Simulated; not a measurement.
## BaSnF6 (R-3): what size, symmetry and threads cost in G0W0

Wanted: scaling of time and memory of G0W0 for BaSnF6 (R-3), at one physical accuracy.

Calculated with an electronic-structure code; G0W0 on LDA, plane waves, PAW.

## (1) The structure

It takes space group R-3 (No. 148, trigonal). The conventional cell has a = 7.403 Å, b = 7.403 Å, c = 7.406 Å, α = 90.00°, β = 90.00°, γ = 120.00°. Ba has 12 F at 2.80 to 2.93 Å nearest. Nearest to Sn lie 6 F at 1.98 Å. F has 1 Sn at 1.98 Å and 2 Ba at 2.80 to 2.93 Å nearest. Farther neighbours and most contacts between anions are not listed.

Structure file:

```cif
data_structure
_symmetry_space_group_name_H-M 'P 1'
_symmetry_Int_Tables_number 1
_cell_length_a 4.9357
_cell_length_b 4.9357
_cell_length_c 4.9357
_cell_angle_alpha 97.165
_cell_angle_beta 97.165
_cell_angle_gamma 97.165
_cell_volume 117.16
loop_
_atom_site_label
_atom_site_type_symbol
_atom_site_fract_x
_atom_site_fract_y
_atom_site_fract_z
_atom_site_occupancy
Ba1 Ba 0.00000 0.00000 0.00000 1
Sn2 Sn 0.50000 0.50000 0.50000 1
F3 F 0.27024 0.16388 0.56938 1
F4 F 0.56938 0.27024 0.16388 1
F5 F 0.83612 0.43062 0.72976 1
F6 F 0.43062 0.72976 0.83612 1
F7 F 0.72976 0.83612 0.43062 1
F8 F 0.16388 0.56938 0.27024 1
```

The cell and positions are those that the Materials Project relaxed with its own functionals (PBE, PBE+U or r2SCAN), kept fixed. Spin-orbit coupling is left out unless a step names it. The default PAW set here is soft_2. Its files were made with PBE.

## (2) 8 atoms (1×1×1 cells), 2×2×2 mesh

Now the one-shot GW correction: screening in the RPA, then the self-energy of the levels asked for.

input.yaml

```yaml
crystal:
  lattice:
    - [3.701286472, 2.136938741, 2.4687373207]
    - [-3.701286472, 2.136938741, 2.4687373207]
    - [0.0, -4.273877482, 2.4687373207]
  atoms:
    - { symbol: Ba, position: [0.0, 0.0, 0.0] }
    - { symbol: Sn, position: [0.5, 0.5, 0.5] }
    - { symbol: F, position: [0.27023798, 0.16388079, 0.56937845] }
    - { symbol: F, position: [0.56937845, 0.27023798, 0.16388079] }
    - { symbol: F, position: [0.83611921, 0.43062155, 0.72976202] }
    - { symbol: F, position: [0.43062155, 0.72976202, 0.83611921] }
    - { symbol: F, position: [0.72976202, 0.83611921, 0.43062155] }
    - { symbol: F, position: [0.16388079, 0.56937845, 0.27023798] }
kpoints:
  mp_grid: { grid: [2, 2, 2] }
hamiltonian:
  xc: lda
scf:
  occupations: { method: fixed }
gw:
  n_empty_bands: 123
  ecut_chi: 60.0
  qp_bands: [v1, c1]
  qp_kpoints: band_edges
  screening: { model: contour_deformation }
```

The run is started by

```sh
> dft run input.yaml --threads 16 --pin off --max-ram 36864MiB --backend cpu --events-out ev --progress --plain --runs-dir out
```

Numbers of over 12 decimals in the logs are rounded to 6 here.

The log of the run:

```text
Engine: dft, aarch64-unknown-linux-gnu
Pseudopotentials: kind: paw
Pseudopotential: Ba, paw, valence charge 10, recommended cutoff 420 eV (normal), Ba.paw
Pseudopotential: Sn, paw, valence charge 14, recommended cutoff 420 eV (normal), Sn.paw
Pseudopotential: F, paw, valence charge 7, recommended cutoff 420 eV (normal), F.paw
Functional definition: SPW92
  exchange = slater_x
  correlation = pw_c
Crystal: 8 atoms, lattice volume = 117.158 Å³
Basis set: ecut = 420 eV, 2271 PW (Γ)
Bands: 41, of which v1, the nominal top of the filled ones, is band 33 counted from 1 (32 counted from 0)
Symmetry: 6 space group operations
Space group: R-3 (ITA 148), of the structure as read, at distance tolerance 4.9e-5 Å
k-points: 4 of 8
Non-local potential: Ba, projectors of the file, l = 0: 3, l = 1: 2, l = 2: 2, l = 3: 2
Non-local potential: Sn, projectors of the file, l = 0: 2, l = 1: 2, l = 2: 2, l = 3: 2
Non-local potential: F, projectors of the file, l = 0: 2, l = 1: 2, l = 2: 1
PAW form: soft (Blöchl's): semilocal exchange-correlation on the pseudo side does not see the compensation charge
PAW frozen core: Ba, regenerated for the run's functional, and the local potential with it (the file was generated under x = pbe(κ = 0.804, μ = 0.219515), c = pbe(β = 0.066725))
PAW frozen core: Sn, regenerated for the run's functional, and the local potential with it (the file was generated under x = pbe(κ = 0.804, μ = 0.219515), c = pbe(β = 0.066725))
PAW frozen core: F, regenerated for the run's functional, and the local potential with it (the file was generated under x = pbe(κ = 0.804, μ = 0.219515), c = pbe(β = 0.066725))
PAW one-centre angular grid: Ba, 194 points (default); XC on 64 Gauss nodes
PAW one-centre angular grid: Sn, 590 points (default); XC on 64 Gauss nodes
PAW one-centre angular grid: F, 110 points (default); XC on 64 Gauss nodes
Initial density: superposition of atomic densities (neutral atoms: chi_scale 0, normalization atom), corrected by the library's trained network
Initial wavefunctions: pseudopotential atomic-orbital guess
Functional: x = slater, c = lda
SCF iter   1: F=—  HF=-16429.705103 eV  |F-HF|=—  |Δ(HF+E_count)|=         —  Δρ=1.94e-2  dr2=3.13e-1  ethr=1.77e-3  ⟨swp⟩=5.0  Hψ=689  notcnv=0  defer=20
preconditioner: auto → Resta (q_TF=auto, 2.479 Å⁻¹)  ε∞=3.4  [insulator: Δε(μ)=5.005 eV  Ē_g=18.083 eV  n_scr=24 (ndim 8)  ℏωp=27.9 eV  f_vac=0.055  ε∞_Penn≈3.4]
SCF iter   2: F=—  HF=-16429.614441 eV  |F-HF|=—  |Δ(HF+E_count)|=   9.07e-2  Δρ=4.91e-3  dr2=8.39e-3  ethr=4.75e-4  ⟨swp⟩=2.2  Hψ=303  notcnv=0  defer=23
SCF iter   3: F=—  HF=-16429.611710 eV  |F-HF|=—  |Δ(HF+E_count)|=   2.73e-3  Δρ=1.95e-3  dr2=2.52e-3  ethr=1.27e-5  ⟨swp⟩=2.2  Hψ=283  notcnv=0  defer=23
SCF iter   4: F=—  HF=-16429.611186 eV  |F-HF|=—  |Δ(HF+E_count)|=   5.24e-4  Δρ=6.62e-4  dr2=2.92e-4  ethr=3.82e-6  ⟨swp⟩=1.5  Hψ=157  notcnv=0  defer=22
SCF iter   5: F=—  HF=-16429.611123 eV  |F-HF|=—  |Δ(HF+E_count)|=   6.22e-5  Δρ=1.12e-4  dr2=9.98e-6  ethr=4.42e-7  ⟨swp⟩=2.0  Hψ=175  notcnv=0  defer=20
SCF iter   6: F=—  HF=-16429.611125 eV  |F-HF|=—  |Δ(HF+E_count)|=   1.91e-6  Δρ=1.08e-5  dr2=1.98e-7  ethr=1.51e-8  ⟨swp⟩=2.8  Hψ=289  notcnv=0  defer=17
SCF iter   7: F=-16429.611125 eV  HF=-16429.611125 eV  |F-HF|=2.30e-9  |Δ(HF+E_count)|=   1.48e-8  Δρ=2.36e-6  dr2=5.75e-9  ethr=1.52e-10  ⟨swp⟩=15.0  Hψ=870  notcnv=0
SCF 1 converged in 7 iterations: F = -16429.611125 eV  dr2 = 5.75e-9
[...]
NSCF: frozen V_eff on 4 k-points
G₀W₀ screening: q 1/4
[... further progress lines ...]
NSCF: frozen V_eff on 1 k-points
NSCF: frozen V_eff on 1 k-points
SCF converged after 7 iterations
Free energy (F): -16429.611125 eV
Harris-Foulkes:  -16429.611125 eV  (|F-HF|=2.30e-9)
Internal energy: -16429.611125 eV  (E = F + TS)
E sigma→0 (E₀):  -16429.611125 eV
Fermi energy:    2.921739 eV
--- Per-component energies (eV) ---
  E_band       = -366.690979
  E_kinetic    = 1587.116307
  E_local      = -5039.369246  (includes V_loc(G=0)·N_el)
  E_nonlocal   = 489.258405
  E_hartree    = 2123.626401
  E_xc         = -1009.059902
  E_vxc        = -835.151869  (∫ρ·V_xc dr)
  E_paw        = -10190.277187  (= ΣΔE_a)
  E_vpaw       = -815.811709  (= ΣTr[D̂ρ^β])
  E_aug_tail   = 0.012061  (compensation charges beyond the density's cutoff)
  E_ewald      = -4392.304888
  E_core_change = 1.386924  (= ΣΔE_core)
  E_smearing   = -0.000000  (= −TS)
  E_closure    = -0.000000  (closes the sum)
  Σ components = -16429.611125   (vs F -16429.611125, Δ=0.00e0)
--- Band table (eV) ---
  k-point 0: bands = [... 29 lower, 2.3305, 2.8325, 2.8325, 2.9055, 8.1255, 12.6856, 12.6856, 13.2653, ... 4 higher]
  k-point 1: bands = [... 29 lower, 2.4826, 2.7056, 2.7758, 2.9217, 9.2760, 11.6690, 12.1962, 12.3507, ... 4 higher]
  k-point 2: bands = [... 29 lower, 2.4141, 2.6554, 2.7254, 2.8718, 9.2552, 11.9587, 12.5522, 12.9057, ... 4 higher]
  k-point 3: bands = [... 29 lower, 2.4402, 2.7230, 2.8525, 2.8525, 9.5504, 11.7899, 11.8978, 11.8978, ... 4 higher]
--- G₀W₀: contour deformation, 5 samples at zero and on the imaginary axis and 1 off it, 8 q-points, 123 empty bands' worth ---
  eigenvalues of the whole cell's RPA ε∞ on this k-mesh (on a slab, of 1 + 4πα/V) = 2.4373, 2.4373, 2.5157; static W/v taken at q = 0 is 0.406172
  gw.qp_kpoints: band_edges: 4 of 4 stored k-points solved, in 1 pass; an edge of the gap read off the rows below is read off those points alone
    ik  band        ε_KS         Σx   Σc(E_QP)       V_xc       Z   E_QP_lin       E_QP  E_QP is
     0    33      2.9055   -32.0443     6.1231   -24.0619  0.7787     0.9965     1.0462  root
     0    34      8.1255   -12.9461    -3.1409   -18.2543  0.8553    10.3236    10.2928  root
     1    33      2.9217   -32.1709     6.0779   -24.2629  0.7797     1.0443     1.0915  root
     1    34      9.2760   -16.0012    -3.0592   -21.6179  0.8418    11.8828    11.8335  root
     2    33      2.8718   -32.1221     6.0924   -24.1929  0.7789     0.9867     1.0350  root
     2    34      9.2552   -15.3356    -3.1265   -21.0047  0.8437    11.8460    11.7978  root
     3    33      2.8525   -32.1243     6.0067   -24.3187  0.7806     1.0084     1.0535  root
     3    34      9.5504   -16.1515    -3.2189   -22.0874  0.8408    12.3258    12.2673  root
```

The job ended after 2 s (16 threads of Arm Neoverse V2, shared host; peak memory 0.55 GiB; 17 s of CPU time).

The column dr2 measures how far the density is from self-consistency, as an energy; F and HF (Harris–Foulkes) agree once it is small.

Numbers from this step:

- bands summed: 156
- RPA ε∞ on this mesh (eigenvalues): 2.437, 2.437, 2.516
- plane waves in the screening matrix: 129
- q-points in the mesh: 8
- G0W0 gap on the mesh: 9.201 eV
- k of the valence top: 0, 0, -0.5
- k of the conduction bottom: 0, 0, 0
- starting gap on the mesh: 5.204 eV
- Z at the valence top: 0.7797
- Z at the conduction bottom: 0.8553
- least direct G0W0 gap on the computed points: 9.247 eV

The gap on the mesh goes from 5.20 eV to 9.20 eV, a correction of +4.00 eV. Between the two edge states, bare exchange in place of the xc potential would open the gap by 13.22 eV, and correlation takes back 9.22 eV.

## (3) No symmetry, 2×2×2 mesh

input.yaml, as its differences from that of step 2:

```diff
@@ -14,2 +14,3 @@
     - { symbol: F, position: [0.16388079, 0.56937845, 0.27023798] }
+  symmetry: { detect: false }
 kpoints:
```

The log of the run:

```text
[...]
Crystal: 8 atoms, lattice volume = 117.158 Å³
Basis set: ecut = 420 eV, 2271 PW (Γ)
Bands: 41, of which v1, the nominal top of the filled ones, is band 33 counted from 1 (32 counted from 0)
Symmetry: 1 space group operations
k-points: 8
[...]
SCF iter   1: F=—  HF=-16429.705126 eV  |F-HF|=—  |Δ(HF+E_count)|=         —  Δρ=1.94e-2  dr2=3.13e-1  ethr=1.77e-3  ⟨swp⟩=5.1  Hψ=1378  notcnv=0  defer=42
[...]
3    34      9.2553   -15.3355    -3.1265   -21.0046  0.8437    11.8461    11.7979  root
[...]
6    33      2.8718   -32.1221     6.0924   -24.1929  0.7789     0.9867     1.0349  root
     6    34      9.2553   -15.3355    -3.1265   -21.0046  0.8437    11.8461    11.7979  root
     7    33      2.8525   -32.1243     6.0067   -24.3187  0.7806     1.0083     1.0535  root
     7    34      9.5505   -16.1514    -3.2189   -22.0873  0.8408    12.3259    12.2674  root
[key lines of the parts left out:]
SCF converged after 7 iterations
Free energy (F): -16429.611125 eV
Fermi energy:    2.921722 eV
```

Elapsed: 3.4 s, on 16 threads; peak memory 0.83 GiB.

This step gave:

```
bands summed                                 : 156
RPA ε∞ on this mesh (eigenvalues)            : 2.437, 2.437, 2.516
plane waves in the screening matrix          : 129
G0W0 gap on the mesh                         : 9.201 eV
k of the valence top                         : 0, -0.5, 0
k of the conduction bottom                   : 0, 0, 0
starting gap on the mesh                     : 5.204 eV
least direct G0W0 gap on the computed points : 9.247 eV
```

Against the run with 2×2×2 mesh, 123 empty bands, screening to 60 eV, the gap moves by +0.0001 eV.

## (4) 1 thread, 2×2×2 mesh

input.yaml, as its differences from that of step 3:

```diff
@@ -14,3 +14,2 @@
     - { symbol: F, position: [0.16388079, 0.56937845, 0.27023798] }
-  symmetry: { detect: false }
 kpoints:
```

The run is started by

```sh
> dft run input.yaml --threads 1 --pin off --max-ram 36864MiB --backend cpu --events-out ev --progress --plain --runs-dir out
```

The log of the run:

```text
[...]
Crystal: 8 atoms, lattice volume = 117.158 Å³
Basis set: ecut = 420 eV, 2271 PW (Γ)
Bands: 41, of which v1, the nominal top of the filled ones, is band 33 counted from 1 (32 counted from 0)
Symmetry: 6 space group operations
[...]
k-points: 4 of 8
[...]
1    33      2.9217   -32.1709     6.0779   -24.2629  0.7797     1.0443     1.0915  root
     1    34      9.2760   -16.0012    -3.0592   -21.6179  0.8418    11.8828    11.8335  root
     2    33      2.8718   -32.1221     6.0924   -24.1929  0.7789     0.9867     1.0350  root
     2    34      9.2552   -15.3356    -3.1265   -21.0047  0.8437    11.8460    11.7978  root
     3    33      2.8525   -32.1243     6.0067   -24.3187  0.7806     1.0084     1.0535  root
     3    34      9.5504   -16.1515    -3.2189   -22.0874  0.8408    12.3258    12.2673  root
[key lines of the parts left out:]
SCF converged after 7 iterations
Free energy (F): -16429.611125 eV
Fermi energy:    2.921739 eV
```

Wall time 10 s (1 thread); peak memory 0.36 GiB.

Numbers from this step:

- bands summed: 156
- RPA ε∞ on this mesh (eigenvalues): 2.437, 2.437, 2.516
- plane waves in the screening matrix: 129
- G0W0 gap on the mesh: 9.201 eV
- k of the valence top: 0, 0, -0.5
- k of the conduction bottom: 0, 0, 0
- starting gap on the mesh: 5.204 eV
- least direct G0W0 gap on the computed points: 9.247 eV

Against the run with 2×2×2 mesh, 123 empty bands, screening to 60 eV, the gap moves by +0.000 eV.

## (5) 2 threads, 2×2×2 mesh

input.yaml is that of step 4.

The run is started by

```sh
> dft run input.yaml --threads 2 --pin off --max-ram 36864MiB --backend cpu --events-out ev --progress --plain --runs-dir out
```

The log of the run:

```text
[...]
Crystal: 8 atoms, lattice volume = 117.158 Å³
Basis set: ecut = 420 eV, 2271 PW (Γ)
Bands: 41, of which v1, the nominal top of the filled ones, is band 33 counted from 1 (32 counted from 0)
Symmetry: 6 space group operations
[...]
k-points: 4 of 8
[...]
1    33      2.9217   -32.1709     6.0779   -24.2629  0.7797     1.0443     1.0915  root
     1    34      9.2760   -16.0012    -3.0592   -21.6179  0.8418    11.8828    11.8335  root
     2    33      2.8718   -32.1221     6.0924   -24.1929  0.7789     0.9867     1.0350  root
     2    34      9.2552   -15.3356    -3.1265   -21.0047  0.8437    11.8460    11.7978  root
     3    33      2.8525   -32.1243     6.0067   -24.3187  0.7806     1.0084     1.0535  root
     3    34      9.5504   -16.1515    -3.2189   -22.0874  0.8408    12.3258    12.2673  root
[key lines of the parts left out:]
SCF converged after 7 iterations
Free energy (F): -16429.611125 eV
Fermi energy:    2.921739 eV
```

The job ended after 5.7 s (2 threads; peak memory 0.42 GiB; 11 s of CPU time).

This step gave:

```yaml
bands_summed: 156
rpa_eps_infinity_on_this_mesh_eigenvalues: 2.437, 2.437, 2.516
plane_waves_in_the_screening_matrix: 129
g0w0_gap_on_the_mesh: 9.201 eV
k_of_the_valence_top: 0, 0, -0.5
k_of_the_conduction_bottom: 0, 0, 0
starting_gap_on_the_mesh: 5.204 eV
least_direct_g0w0_gap_on_the_computed_points: 9.247 eV
```

Against the run with 2×2×2 mesh, 123 empty bands, screening to 60 eV, the gap moves by +0.000 eV.

## (6) 4 threads, 2×2×2 mesh

input.yaml is that of step 5.

The run is started by

```sh
> dft run input.yaml --threads 4 --pin off --max-ram 36864MiB --backend cpu --events-out ev --progress --plain --runs-dir out
```

The log of the run:

```text
[...]
Crystal: 8 atoms, lattice volume = 117.158 Å³
Basis set: ecut = 420 eV, 2271 PW (Γ)
Bands: 41, of which v1, the nominal top of the filled ones, is band 33 counted from 1 (32 counted from 0)
Symmetry: 6 space group operations
[...]
k-points: 4 of 8
[...]
1    33      2.9217   -32.1709     6.0779   -24.2629  0.7797     1.0443     1.0915  root
     1    34      9.2760   -16.0012    -3.0592   -21.6179  0.8418    11.8828    11.8335  root
     2    33      2.8718   -32.1221     6.0924   -24.1929  0.7789     0.9867     1.0350  root
     2    34      9.2552   -15.3356    -3.1265   -21.0047  0.8437    11.8460    11.7978  root
     3    33      2.8525   -32.1243     6.0067   -24.3187  0.7806     1.0084     1.0535  root
     3    34      9.5504   -16.1515    -3.2189   -22.0874  0.8408    12.3258    12.2673  root
[key lines of the parts left out:]
SCF converged after 7 iterations
Free energy (F): -16429.611125 eV
Fermi energy:    2.921739 eV
```

The job ended after 3.4 s (4 threads; peak memory 0.55 GiB; 12 s of CPU time).

(Unchanged from step 5.)

Against the run with 2×2×2 mesh, 123 empty bands, screening to 60 eV, the gap moves by +0.000 eV.

## (7) 8 threads, 2×2×2 mesh

input.yaml is that of step 6.

The run is started by

```sh
> dft run input.yaml --threads 8 --pin off --max-ram 36864MiB --backend cpu --events-out ev --progress --plain --runs-dir out
```

The log of the run:

```text
[...]
Crystal: 8 atoms, lattice volume = 117.158 Å³
Basis set: ecut = 420 eV, 2271 PW (Γ)
Bands: 41, of which v1, the nominal top of the filled ones, is band 33 counted from 1 (32 counted from 0)
Symmetry: 6 space group operations
[...]
k-points: 4 of 8
[...]
1    33      2.9217   -32.1709     6.0779   -24.2629  0.7797     1.0443     1.0915  root
     1    34      9.2760   -16.0012    -3.0592   -21.6179  0.8418    11.8828    11.8335  root
     2    33      2.8718   -32.1221     6.0924   -24.1929  0.7789     0.9867     1.0350  root
     2    34      9.2552   -15.3356    -3.1265   -21.0047  0.8437    11.8460    11.7978  root
     3    33      2.8525   -32.1243     6.0067   -24.3187  0.7806     1.0084     1.0535  root
     3    34      9.5504   -16.1515    -3.2189   -22.0874  0.8408    12.3258    12.2673  root
[key lines of the parts left out:]
SCF converged after 7 iterations
Free energy (F): -16429.611125 eV
Fermi energy:    2.921739 eV
```

Run time: 2.3 s. Hardware: 8 threads; peak memory 0.57 GiB; 13 s of CPU time.

(Unchanged from step 5.)

Against the run with 2×2×2 mesh, 123 empty bands, screening to 60 eV, the gap moves by +0.000 eV.

## (8) 16 atoms (2×1×1 cells), 1×2×2 mesh

input.yaml

```yaml
crystal:
  lattice:
    - [7.402572944, 4.273877482, 4.9374746414]
    - [-3.701286472, 2.136938741, 2.4687373207]
    - [0.0, -4.273877482, 2.4687373207]
  atoms:
    - { symbol: Ba, position: [0.0, 0.0, 0.0] }
    - { symbol: Sn, position: [0.25, 0.5, 0.5] }
    - { symbol: F, position: [0.13511899, 0.16388079, 0.56937845] }
    - { symbol: F, position: [0.284689225, 0.27023798, 0.16388079] }
    - { symbol: F, position: [0.418059605, 0.43062155, 0.72976202] }
    - { symbol: F, position: [0.215310775, 0.72976202, 0.83611921] }
    - { symbol: F, position: [0.36488101, 0.83611921, 0.43062155] }
    - { symbol: F, position: [0.081940395, 0.56937845, 0.27023798] }
    - { symbol: Ba, position: [0.5, 0.0, 0.0] }
    - { symbol: Sn, position: [0.75, 0.5, 0.5] }
    - { symbol: F, position: [0.63511899, 0.16388079, 0.56937845] }
    - { symbol: F, position: [0.784689225, 0.27023798, 0.16388079] }
    - { symbol: F, position: [0.918059605, 0.43062155, 0.72976202] }
    - { symbol: F, position: [0.715310775, 0.72976202, 0.83611921] }
    - { symbol: F, position: [0.86488101, 0.83611921, 0.43062155] }
    - { symbol: F, position: [0.581940395, 0.56937845, 0.27023798] }
kpoints:
  mp_grid: { grid: [1, 2, 2] }
hamiltonian:
  xc: lda
scf:
  occupations: { method: fixed }
gw:
  n_empty_bands: 246
  ecut_chi: 60.0
  qp_bands: [v1, c1]
  qp_kpoints: band_edges
  screening: { model: contour_deformation }
```

The run is started by

```sh
> dft run input.yaml --threads 16 --pin off --max-ram 36864MiB --backend cpu --events-out ev --progress --plain --runs-dir out
```

The log of the run:

```text
[...]
Crystal: 16 atoms, lattice volume = 234.315 Å³
Basis set: ecut = 420 eV, 4553 PW (Γ)
Bands: 82, of which v1, the nominal top of the filled ones, is band 66 counted from 1 (65 counted from 0)
Symmetry: 4 space group operations
[...]
k-points: 4
[...]
1    66      2.9217   -32.1710     6.0777   -24.2629  0.7797     1.0440     1.0913  root
     1    67      9.2552   -15.3356    -3.1255   -21.0047  0.8437    11.8470    11.7987  root
     2    66      2.9217   -32.1710     6.0777   -24.2629  0.7797     1.0441     1.0914  root
     2    67      9.2552   -15.3356    -3.1255   -21.0047  0.8437    11.8470    11.7988  root
     3    66      2.8718   -32.1221     6.0923   -24.1929  0.7789     0.9866     1.0348  root
     3    67      9.2552   -15.3356    -3.1255   -21.0047  0.8437    11.8470    11.7988  root
[key lines of the parts left out:]
SCF converged after 8 iterations
Free energy (F): -32859.222251 eV
Fermi energy:    2.921720 eV
```

Run time: 7.6 s. Hardware: 16 threads; peak memory 1.5 GiB; 83 s of CPU time.

This step gave:

```
bands summed                                 : 312
RPA ε∞ on this mesh (eigenvalues)            : 2.437, 2.437, 2.516
plane waves in the screening matrix          : 251
G0W0 gap on the mesh                         : 9.202 eV
k of the valence top                         : 0, -0.5, 0
k of the conduction bottom                   : 0, 0, 0
starting gap on the mesh                     : 5.204 eV
least direct G0W0 gap on the computed points : 9.202 eV
```

The gap on the mesh goes from 5.20 eV to 9.20 eV, a correction of +4.00 eV. Between the two edge states, bare exchange in place of the xc potential would open the gap by 13.22 eV, and correlation takes back 9.22 eV.

(Part 1 of 2 ends here.)

[Paths, hosts, dates, memory and timing lines, banners, echoed tables and standing remarks are left out of the program output.]

[Logs are printed without paths, hosts, clocks, repeated set-up lines and the standing remarks that a program may print on its own settings, such as how far it seeks lower states.]

[Runs of the session that timed out or met a known fault of the program may be left out.]

[Cells called generated may have been cut or substituted from an entry of the Crystallography Open Database or the Materials Project.]

[Hosts, paths, dates, database ids (printed as entryN), source tags and the programs' standing remarks are cut or masked in the printed files.]
